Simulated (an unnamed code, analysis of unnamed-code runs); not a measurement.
# Migration in BaLiF3 (Pm-3m): H turning about F, charge +1

Wanted: path and barrier of a jump of H in BaLiF3 (Pm-3m) at charge +1. The case: H turning about F, in a cell of 80 host atoms with 1 H put in.

Main program and level: unnamed code; plane-wave PAW DFT, PBEsol; nudged elastic band between two relaxed defect structures at fixed charge in a uniform background.

## Step 1: Starting point

The cell holds 81 atoms: 16 Ba, 16 Li, 48 F and 1 H. Its edges and angles: a = 11.197 Å, b = 11.197 Å, c = 11.197 Å, α = 60.0°, β = 60.0°, γ = 60.0°. It derives from BaLiF3 (space group Pm-3m). Nearest the centre at fractional (0.413, 0.293, 0.793): H81 at 0.49 Å, F55 at 0.84 Å, Li14 at 1.38 Å, F40 at 2.11 Å, F8 at 2.11 Å, Ba12 at 2.41 Å, F77 at 2.68 Å, F49 at 2.68 Å. The cell carries charge +1.

The cell's shortest repeat is 11.2 Å.

## Step 2: Relaxation of the start point, charge +1

A barrier is counted from a minimum, so both ends are relaxed first. Small random displacements break the symmetry of the ideal sites, so that the defect can distort if it gains by it. The charge of +1 is set by the electron count, and a uniform background keeps the cell neutral.

Input file qp1_c80k1s.start/input.yaml:

```yaml
crystal:
  lattice:
    - [0.0, 7.91722014, 7.91722014]
    - [7.91722014, 0.0, 7.91722014]
    - [7.91722014, 7.91722014, 0.0]
  atoms:
    - { symbol: Ba, position: [0.0, 0.0, 0.0] }
    - { symbol: Ba, position: [0.25, 0.25, 0.25] }
    - { symbol: Li, position: [0.125, 0.125, 0.125] }
    - { symbol: Li, position: [0.375, 0.375, 0.375] }
    - { symbol: F, position: [0.0, 0.25, 0.25] }
    - { symbol: F, position: [0.25, 0.0, 0.0] }
    - { symbol: F, position: [0.0, 0.0, 0.25] }
    - { symbol: F, position: [0.25, 0.25, 0.0] }
    - { symbol: F, position: [0.0, 0.25, 0.0] }
    - { symbol: F, position: [0.25, 0.0, 0.25] }
    - { symbol: Ba, position: [0.0, 0.0, 0.5] }
    - { symbol: Ba, position: [0.25, 0.25, 0.75] }
    - { symbol: Li, position: [0.125, 0.125, 0.625] }
    - { symbol: Li, position: [0.375, 0.375, 0.875] }
    - { symbol: F, position: [0.0, 0.25, 0.75] }
    - { symbol: F, position: [0.25, 0.0, 0.5] }
    - { symbol: F, position: [0.0, 0.0, 0.75] }
    - { symbol: F, position: [0.25, 0.25, 0.5] }
    - { symbol: F, position: [0.0, 0.25, 0.5] }
    - { symbol: F, position: [0.25, 0.0, 0.75] }
    - { symbol: Ba, position: [0.0, 0.5, 0.0] }
    - { symbol: Ba, position: [0.25, 0.75, 0.25] }
    - { symbol: Li, position: [0.125, 0.625, 0.125] }
    - { symbol: Li, position: [0.375, 0.875, 0.375] }
    - { symbol: F, position: [0.0, 0.75, 0.25] }
    - { symbol: F, position: [0.25, 0.5, 0.0] }
    - { symbol: F, position: [0.0, 0.5, 0.25] }
    - { symbol: F, position: [0.25, 0.75, 0.0] }
    - { symbol: F, position: [0.0, 0.75, 0.0] }
    - { symbol: F, position: [0.25, 0.5, 0.25] }
    - { symbol: Ba, position: [0.0, 0.5, 0.5] }
    - { symbol: Ba, position: [0.25, 0.75, 0.75] }
    - { symbol: Li, position: [0.125, 0.625, 0.625] }
    - { symbol: Li, position: [0.375, 0.875, 0.875] }
    - { symbol: F, position: [0.0, 0.75, 0.75] }
    - { symbol: F, position: [0.25, 0.5, 0.5] }
    - { symbol: F, position: [0.0, 0.5, 0.75] }
    - { symbol: F, position: [0.25, 0.75, 0.5] }
    - { symbol: F, position: [0.0, 0.75, 0.5] }
    - { symbol: F, position: [0.25, 0.5, 0.75] }
    - { symbol: Ba, position: [0.5, 0.0, 0.0] }
    - { symbol: Ba, position: [0.75, 0.25, 0.25] }
    - { symbol: Li, position: [0.625, 0.125, 0.125] }
    - { symbol: Li, position: [0.875, 0.375, 0.375] }
    - { symbol: F, position: [0.5, 0.25, 0.25] }
    - { symbol: F, position: [0.75, 0.0, 0.0] }
    - { symbol: F, position: [0.5, 0.0, 0.25] }
    - { symbol: F, position: [0.75, 0.25, 0.0] }
    - { symbol: F, position: [0.5, 0.25, 0.0] }
    - { symbol: F, position: [0.75, 0.0, 0.25] }
    - { symbol: Ba, position: [0.5, 0.0, 0.5] }
    - { symbol: Ba, position: [0.75, 0.25, 0.75] }
    - { symbol: Li, position: [0.625, 0.125, 0.625] }
    - { symbol: Li, position: [0.875, 0.375, 0.875] }
    - { symbol: F, position: [0.5, 0.25, 0.75] }
    - { symbol: F, position: [0.75, 0.0, 0.5] }
    - { symbol: F, position: [0.5, 0.0, 0.75] }
    - { symbol: F, position: [0.75, 0.25, 0.5] }
    - { symbol: F, position: [0.5, 0.25, 0.5] }
    - { symbol: F, position: [0.75, 0.0, 0.75] }
    - { symbol: Ba, position: [0.5, 0.5, 0.0] }
    - { symbol: Ba, position: [0.75, 0.75, 0.25] }
    - { symbol: Li, position: [0.625, 0.625, 0.125] }
    - { symbol: Li, position: [0.875, 0.875, 0.375] }
    - { symbol: F, position: [0.5, 0.75, 0.25] }
    - { symbol: F, position: [0.75, 0.5, 0.0] }
    - { symbol: F, position: [0.5, 0.5, 0.25] }
    - { symbol: F, position: [0.75, 0.75, 0.0] }
    - { symbol: F, position: [0.5, 0.75, 0.0] }
    - { symbol: F, position: [0.75, 0.5, 0.25] }
    - { symbol: Ba, position: [0.5, 0.5, 0.5] }
    - { symbol: Ba, position: [0.75, 0.75, 0.75] }
    - { symbol: Li, position: [0.625, 0.625, 0.625] }
    - { symbol: Li, position: [0.875, 0.875, 0.875] }
    - { symbol: F, position: [0.5, 0.75, 0.75] }
    - { symbol: F, position: [0.75, 0.5, 0.5] }
    - { symbol: F, position: [0.5, 0.5, 0.75] }
    - { symbol: F, position: [0.75, 0.75, 0.5] }
    - { symbol: F, position: [0.5, 0.75, 0.5] }
    - { symbol: F, position: [0.75, 0.5, 0.75] }
    - { symbol: H, position: [0.413131, 0.25, 0.836869] }
total_charge: 1
basis:
  ecutwfc: 420
  xc_grid: 2
hamiltonian:
  xc: pbesol
kpoints:
  mp_grid: { grid: [1, 1, 1], shift: [0.25, 0.25, 0.25] }
scf:
  occupations: { method: fixed }
  max_iter: 100
output:
  forces: true
relax:
  f_tol: 0.02
  max_steps: 70
  random_displacement: { amplitude: 0.03, seed: 1422 }
```

Launch:

```console
$ dft run input.yaml --threads 32 --pin off --max-ram 84787MiB --backend cuda --events-out ev --progress --plain --runs-dir out --max-vram 78GiB
```

Numbers of over 12 decimals in the logs are rounded to 6 here.

Log:

```text
[... repeated set-up lines and file paths are left out, and long positions are rounded to six places ...]
The last accepted step is kept in <dir> (removed where the run ends without a failure and the disk answers)
Engine: dft, aarch64-unknown-linux-gnu
Pseudopotentials: kind: paw
Pseudopotential: Ba, paw, valence charge 10, recommended cutoff 420 eV (normal), Ba.paw
Pseudopotential: Li, paw, valence charge 3, recommended cutoff 420 eV (normal), Li.paw
Pseudopotential: F, paw, valence charge 7, recommended cutoff 420 eV (normal), F.paw
Pseudopotential: H, paw, valence charge 1, recommended cutoff 420 eV (normal), H.paw
Functional definition: PBEsol
  exchange = pbesol_x
  correlation = pbesol_c
[...]
Crystal: 81 atoms, lattice volume = 992.540 Å³
Basis set: ecut = 420 eV, 19579 PW (Γ), exchange–correlation on 150×150×150 points (8 copies of the dense FFT grid, shifted against one another)
Bands: 353, of which v1, the nominal top of the filled ones, is band 272 counted from 1 (271 counted from 0)
Symmetry: 1 space group operations
k-points: 1
Non-local potential: Ba, projectors of the file, l = 0: 3, l = 1: 2, l = 2: 2, l = 3: 2
Non-local potential: Li, projectors of the file, l = 0: 3, l = 1: 2, l = 2: 1
Non-local potential: F, projectors of the file, l = 0: 2, l = 1: 2, l = 2: 1
Non-local potential: H, projectors of the file, l = 0: 2, l = 1: 1
PAW form: soft (Blöchl's): semilocal exchange-correlation on the pseudo side does not see the compensation charge
PAW frozen core: Ba, regenerated for the run's functional, and the local potential with it (the file was generated under x = pbe(κ = 0.804, μ = 0.219515), c = pbe(β = 0.066725))
PAW frozen core: F, regenerated for the run's functional, and the local potential with it (the file was generated under x = pbe(κ = 0.804, μ = 0.219515), c = pbe(β = 0.066725))
PAW one-centre angular grid: Ba, 194 points (default); XC on 64 Gauss nodes
PAW one-centre angular grid: Li, 110 points (default); XC on 64 Gauss nodes
PAW one-centre angular grid: F, 110 points (default); XC on 64 Gauss nodes
PAW one-centre angular grid: H, 110 points (default); XC on 64 Gauss nodes
Initial density: superposition of atomic densities (neutral atoms scaled as one to the charged cell's electrons: chi_scale 0, normalization atom), corrected by the library's trained network
Initial wavefunctions: pseudopotential atomic-orbital guess
[...]
Functional: x = pbesol(κ = 0.804, μ = 0.123457), c = pbesol(β = 0.046)
SCF iter   1: F=—  HF=-135639.441523 eV  |F-HF|=—  |Δ(HF+E_count)|=         —  Δρ=9.66e-3  dr2=6.72e-1  ethr=1.77e-3  ⟨swp⟩=6.0  Hψ=1139  notcnv=0  defer=78
preconditioner: auto → Resta (q_TF=auto, 2.468 Å⁻¹)  ε∞=3.3  [insulator: Δε(μ)=5.586 eV  Ē_g=17.455 eV  n_scr=258 (ndim 8)  ℏωp=26.7 eV  f_vac=0.000  ε∞_Penn≈3.3]
SCF iter   2: F=—  HF=-135639.249628 eV  |F-HF|=—  |Δ(HF+E_count)|=   1.92e-1  Δρ=2.19e-3  dr2=6.04e-2  ethr=1.24e-4  ⟨swp⟩=4.0  Hψ=624  notcnv=0  defer=79
[...]
SCF iter   6: F=-135639.229343 eV  HF=-135639.229344 eV  |F-HF|=5.41e-7  |Δ(HF+E_count)|=   6.32e-5  Δρ=3.91e-5  dr2=9.77e-6  ethr=1.84e-9  ⟨swp⟩=4.0  Hψ=1326  notcnv=0
SCF 1 converged in 6 iterations: F = -135639.229343 eV  dr2 = 9.77e-6
  greatest PAW one-centre occupation: 1.000 electrons in one spin orbital (limit 2), on the Li atom at site 63 (counted from 0), in its partial waves of l = 0
relax step   1: F+E_penalty+E_count = -135639.22934317 eV  Δ(F+E_penalty+E_count) = +0.000e0 eV  max|allowed force component| = 3.281e0 eV/Å  Δτ_max = 0.0000 Å  (6 SCF iters, dr2 threshold 1.00e-5 eV, accepted)
[...]
iter 1 solved again at ethr=2.41e-4 eV; its pass at ethr=3.10e-3 eV (dr2=1.31e0 eV) is discarded
SCF iter   1: F=—  HF=-135641.091214 eV  |F-HF|=—  |Δ(HF+E_count)|=         —  Δρ=8.44e-3  dr2=1.33e0  ethr=2.41e-4  ⟨swp⟩=1.0  Hψ=1208  notcnv=0  defer=79
SCF iter   2: F=—  HF=-135640.733913 eV  |F-HF|=—  |Δ(HF+E_count)|=   3.57e-1  Δρ=4.03e-3  dr2=2.97e-1  ethr=2.41e-4  ⟨swp⟩=3.0  Hψ=473  notcnv=0  defer=79
[...]
SCF 2 converged in 6 iterations: F = -135640.634769 eV  dr2 = 3.80e-5
[...]
SCF 3 converged in 5 iterations: F = -135641.226117 eV  dr2 = 7.92e-5
[...]
SCF 4 converged in 6 iterations: F = -135641.448505 eV  dr2 = 1.43e-5
[...]
SCF 5 converged in 6 iterations: F = -135641.523586 eV  dr2 = 2.53e-6
[...]
SCF 6 converged in 6 iterations: F = -135641.578432 eV  dr2 = 4.54e-6
[...]
SCF 7 converged in 7 iterations: F = -135641.580922 eV  dr2 = 2.47e-8
[...]
SCF 8 converged in 5 iterations: F = -135641.581070 eV  dr2 = 4.75e-8
[...]
SCF converged after 5 iterations
[...]
- { symbol: F, position: [0.000229, 0.750746, 0.249260] }
    - { symbol: F, position: [0.246104, 0.501813, 0.003547] }
    - { symbol: F, position: [-0.000468, 0.501261, 0.250005] }
    - { symbol: F, position: [0.250545, 0.750487, -0.001109] }
    - { symbol: F, position: [-2.052378985184511e-5, 0.751590, -0.001307] }
    - { symbol: F, position: [0.250839, 0.500834, 0.249586] }
    - { symbol: Ba, position: [-0.002552, 0.503614, 0.496601] }
    - { symbol: Ba, position: [0.248140, 0.756362, 0.747272] }
    - { symbol: Li, position: [0.125579, 0.625222, 0.624716] }
    - { symbol: Li, position: [0.375228, 0.875789, 0.874376] }
    - { symbol: F, position: [-0.001258, 0.751889, 0.748235] }
    - { symbol: F, position: [0.249746, 0.499537, 0.500152] }
    - { symbol: F, position: [0.000963, 0.499593, 0.748958] }
    - { symbol: F, position: [0.249140, 0.751851, 0.497792] }
    - { symbol: F, position: [-0.000158, 0.750019, 0.499007] }
    - { symbol: F, position: [0.252758, 0.501856, 0.751832] }
    - { symbol: Ba, position: [0.511701, -0.024020, 0.010843] }
    - { symbol: Ba, position: [0.750580, 0.249142, 0.249733] }
    - { symbol: Li, position: [0.624865, 0.125815, 0.124000] }
    - { symbol: Li, position: [0.875192, 0.375312, 0.374333] }
    - { symbol: F, position: [0.501153, 0.249323, 0.250764] }
    - { symbol: F, position: [0.749469, -0.000376, 9.51087570127962e-6] }
    - { symbol: F, position: [0.500809, -0.000314, 0.248674] }
    - { symbol: F, position: [0.751698, 0.249256, 0.000242] }
    - { symbol: F, position: [0.497703, 0.256528, -0.003212] }
    - { symbol: F, position: [0.750538, -0.000516, 0.249690] }
    - { symbol: Ba, position: [0.502536, -0.002173, 0.498189] }
    - { symbol: Ba, position: [0.753630, 0.249841, 0.750648] }
    - { symbol: Li, position: [0.626601, 0.117749, 0.622934] }
    - { symbol: Li, position: [0.874367, 0.375722, 0.875356] }
    - { symbol: F, position: [0.477159, 0.245544, 0.772054] }
    - { symbol: F, position: [0.750736, 0.000292, 0.498860] }
    - { symbol: F, position: [0.499914, -0.000798, 0.749909] }
    - { symbol: F, position: [0.742358, 0.251535, 0.507094] }
    - { symbol: F, position: [0.496965, 0.250042, 0.504836] }
    - { symbol: F, position: [0.744749, 0.002627, 0.752489] }
    - { symbol: Ba, position: [0.502296, 0.502211, 0.001438] }
    - { symbol: Ba, position: [0.752922, 0.748143, 0.252065] }
    - { symbol: Li, position: [0.628009, 0.618403, 0.127148] }
    - { symbol: Li, position: [0.875199, 0.875638, 0.374357] }
    - { symbol: F, position: [0.502058, 0.745548, 0.252315] }
    - { symbol: F, position: [0.751537, 0.498197, 0.000533] }
    - { symbol: F, position: [0.501333, 0.498256, 0.250741] }
    - { symbol: F, position: [0.753199, 0.745517, 0.001142] }
    - { symbol: F, position: [0.502238, 0.746936, 0.001392] }
    - { symbol: F, position: [0.751443, 0.496602, 0.250573] }
    - { symbol: Ba, position: [0.499011, 0.504555, 0.495825] }
    - { symbol: Ba, position: [0.751325, 0.749051, 0.747000] }
    - { symbol: Li, position: [0.625132, 0.626024, 0.624395] }
    - { symbol: Li, position: [0.876030, 0.875895, 0.873306] }
    - { symbol: F, position: [0.499882, 0.750658, 0.749567] }
    - { symbol: F, position: [0.750719, 0.501163, 0.498810] }
    - { symbol: F, position: [0.504208, 0.502026, 0.745461] }
    - { symbol: F, position: [0.750200, 0.750658, 0.499279] }
    - { symbol: F, position: [0.499528, 0.751594, 0.499142] }
    - { symbol: F, position: [0.750442, 0.500836, 0.749987] }
    - { symbol: H, position: [0.375313, 0.244205, 0.873861] }
```

It took 5.8 s on 1 × NVIDIA GB200 with 32 threads of Arm Neoverse V2, shared host; peak memory 1.4 GiB; 22 s of CPU time.

Step by step:

```csv
step,energy less that of the first step (eV),largest force component (eV/Å)
1,0.0000,3.2813
2,-1.4054,1.9916
3,-1.9968,1.1656
4,-2.2192,0.4343
5,-2.2942,0.5047
6,-2.3491,0.0478
7,-2.3516,0.0232
8,-2.3517,0.0030
```

The atoms that moved most (Å, from the sites as typed, ahead of the random displacement, the mean shift of all atoms taken out):

```csv
atom,dx,dy,dz,length
H81,0.248,-0.003,-0.344,0.424
Li14,0.253,0.000,0.260,0.363
F8,-0.228,-0.003,0.150,0.273
F55,0.141,-0.002,-0.214,0.256
Ba12,-0.104,-0.184,-0.097,0.233
Ba41,-0.103,0.182,-0.096,0.230
F5,-0.054,0.000,0.079,0.096
Li53,-0.073,0.000,-0.043,0.084
```

Neighbours of H81 at the end:

```csv
atom,distance (Å)
F55,1.140
F8,1.141
Li14,1.830
F40,2.459
F49,2.461
Ba12,2.616
Ba41,2.618
F57,3.073
F6,3.079
```

Among the atoms that came to bonding distance: F8–H81 1.14 Å (from 1.83).

Numbers from this step:

- free energy: -135641.5811 eV
- r.m.s. move of the farther half of the atoms: 0.02673 Å
- largest move from the ideal geometry of this structure, a common shift of the far atoms taken out: 0.4273 Å

The relaxation gained 2.352 eV and ended with a largest force component of 0.0030 eV/Å.

## Step 3: Relaxation of the end point, charge +1

The end point is relaxed in the same cell and settings, so that the two energies compare. Atoms more than 3.2 Å from the middle of the hop start where the first relaxation left them, the nearer ones on or close to their ideal places, with small random displacements.

Input file qp1_c80k1s.end/input.yaml:

```yaml
crystal:
  lattice:
    - [0.0, 7.91722014, 7.91722014]
    - [7.91722014, 0.0, 7.91722014]
    - [7.91722014, 7.91722014, 0.0]
  atoms:
    - { symbol: Ba, position: [-0.00122555, -0.00171871, 0.00214061] }
    - { symbol: Ba, position: [0.25123673, 0.2503031, 0.25321173] }
[... 5 atom lines left out ...]
    - { symbol: F, position: [0.25, 0.25, 0.0] }
[... 3 atom lines left out ...]
    - { symbol: Ba, position: [0.25, 0.25, 0.75] }
[... 1 atom line left out ...]
    - { symbol: Li, position: [0.375, 0.375, 0.875] }
[... 25 atom lines left out ...]
    - { symbol: F, position: [0.25, 0.5, 0.75] }
    - { symbol: Ba, position: [0.5, 0.0, 0.0] }
[... 7 atom lines left out ...]
    - { symbol: F, position: [0.5, 0.25, 0.0] }
[... 3 atom lines left out ...]
    - { symbol: Li, position: [0.625, 0.125, 0.625] }
[... 1 atom line left out ...]
    - { symbol: F, position: [0.5, 0.25, 0.75] }
[... 3 atom lines left out ...]
    - { symbol: F, position: [0.5, 0.25, 0.5] }
[... 11 atom lines left out ...]
    - { symbol: Ba, position: [0.5, 0.5, 0.5] }
[... 5 atom lines left out ...]
    - { symbol: F, position: [0.5, 0.5, 0.75] }
[... 3 atom lines left out ...]
    - { symbol: H, position: [0.413131, 0.336869, 0.75] }
total_charge: 1
basis:
  ecutwfc: 420
  xc_grid: 2
hamiltonian:
  xc: pbesol
kpoints:
  mp_grid: { grid: [1, 1, 1], shift: [0.25, 0.25, 0.25] }
scf:
  occupations: { method: fixed }
  max_iter: 100
output:
  forces: true
relax:
  f_tol: 0.02
  max_steps: 70
  random_displacement: { amplitude: 0.01, seed: 1422 }
```

Log:

```text
[...]
Crystal: 81 atoms, lattice volume = 992.540 Å³
Basis set: ecut = 420 eV, 19579 PW (Γ), exchange–correlation on 150×150×150 points (8 copies of the dense FFT grid, shifted against one another)
Bands: 353, of which v1, the nominal top of the filled ones, is band 272 counted from 1 (271 counted from 0)
Symmetry: 1 space group operations
k-points: 1
[...]
SCF iter   1: F=—  HF=-135639.711849 eV  |F-HF|=—  |Δ(HF+E_count)|=         —  Δρ=9.76e-3  dr2=6.80e-1  ethr=1.77e-3  ⟨swp⟩=5.0  Hψ=1138  notcnv=0  defer=78
[...]
SCF iter   2: F=—  HF=-135639.509422 eV  |F-HF|=—  |Δ(HF+E_count)|=   2.02e-1  Δρ=2.23e-3  dr2=5.70e-2  ethr=1.25e-4  ⟨swp⟩=4.0  Hψ=624  notcnv=0  defer=79
[...]
SCF iter   6: F=-135639.490431 eV  HF=-135639.490431 eV  |F-HF|=5.98e-8  |Δ(HF+E_count)|=   5.79e-5  Δρ=3.63e-5  dr2=8.63e-6  ethr=1.84e-9  ⟨swp⟩=4.0  Hψ=1328  notcnv=0
[...]
- { symbol: Li, position: [0.625221, 0.125086, 0.125797] }
    - { symbol: Li, position: [0.876139, 0.373992, 0.375638] }
[...]
- { symbol: Ba, position: [0.502635, -0.001114, 0.497592] }
    - { symbol: Ba, position: [0.753775, 0.251306, 0.749580] }
    - { symbol: Li, position: [0.626705, 0.123607, 0.617547] }
    - { symbol: Li, position: [0.874443, 0.376049, 0.875480] }
[...]
- { symbol: Ba, position: [0.502372, 0.502084, 0.001977] }
    - { symbol: Ba, position: [0.752982, 0.752744, 0.247927] }
    - { symbol: Li, position: [0.628080, 0.627788, 0.118201] }
    - { symbol: Li, position: [0.875276, 0.875059, 0.375377] }
[...]
- { symbol: Ba, position: [0.511762, 0.511488, 0.475802] }
    - { symbol: Ba, position: [0.750640, 0.750419, 0.748900] }
    - { symbol: Li, position: [0.624938, 0.624677, 0.625600] }
    - { symbol: Li, position: [0.875290, 0.875011, 0.875076] }
[...]
- { symbol: F, position: [0.497754, 0.497420, 0.756294] }
    - { symbol: F, position: [0.750627, 0.750374, 0.499180] }
    - { symbol: F, position: [0.500830, 0.749365, 0.499514] }
    - { symbol: F, position: [0.751788, 0.500918, 0.748977] }
    - { symbol: H, position: [0.375836, 0.374053, 0.744034] }
[key lines of the parts left out:]
SCF converged after 7 iterations
```

Elapsed: 4.6 s, on 1 × NVIDIA GB200 with 32 threads; peak memory 1.4 GiB.

The steps of the relaxation:

```csv
step,energy less that of the first step (eV),largest force component (eV/Å)
1,0.0000,3.2217
2,-1.2119,1.9394
3,-1.7275,1.4160
4,-1.8195,2.2097
5,-2.0490,0.3237
6,-2.0899,0.0269
7,-2.0906,0.0046
```

The atoms that moved most (Å, from the sites as typed, ahead of the random displacement):

```csv
atom,dx,dy,dz,length
H81,0.248,-0.341,0.000,0.422
Li14,0.257,0.259,0.003,0.365
F40,-0.230,0.150,0.000,0.274
F55,0.141,-0.211,0.000,0.254
Ba71,-0.100,-0.097,0.185,0.232
Ba12,-0.102,-0.099,-0.181,0.230
F35,-0.061,0.101,-0.004,0.118
F5,0.053,0.009,-0.095,0.109
```

Neighbours of H81 at the end:

```csv
atom,distance (Å)
F55,1.140
F40,1.142
Li14,1.831
F8,2.458
F77,2.460
Ba12,2.615
Ba71,2.618
F59,3.069
F36,3.084
```

Among the atoms that came to bonding distance: F40–H81 1.14 Å (from 1.83).

Numbers from this step:

| Quantity | Value |
| --- | --- |
| free energy | -135641.5810 eV |
| r.m.s. move of the farther half of the atoms | 0.03016 Å |
| largest move from the ideal geometry of this structure, a common shift of the far atoms taken out | 0.4219 Å |

The relaxation gained 2.091 eV and ended with a largest force component of 0.0046 eV/Å. The end lies within 1 meV of the start.

(Continued in part 2 of 2.)

[Logs are printed without paths, hosts, clocks, repeated set-up lines and the standing remarks that a program may print on its own settings, such as how far it seeks lower states.]

[Hosts, paths, dates, database ids (printed as entryN), source tags and the programs' standing remarks are cut or masked in the printed files.]
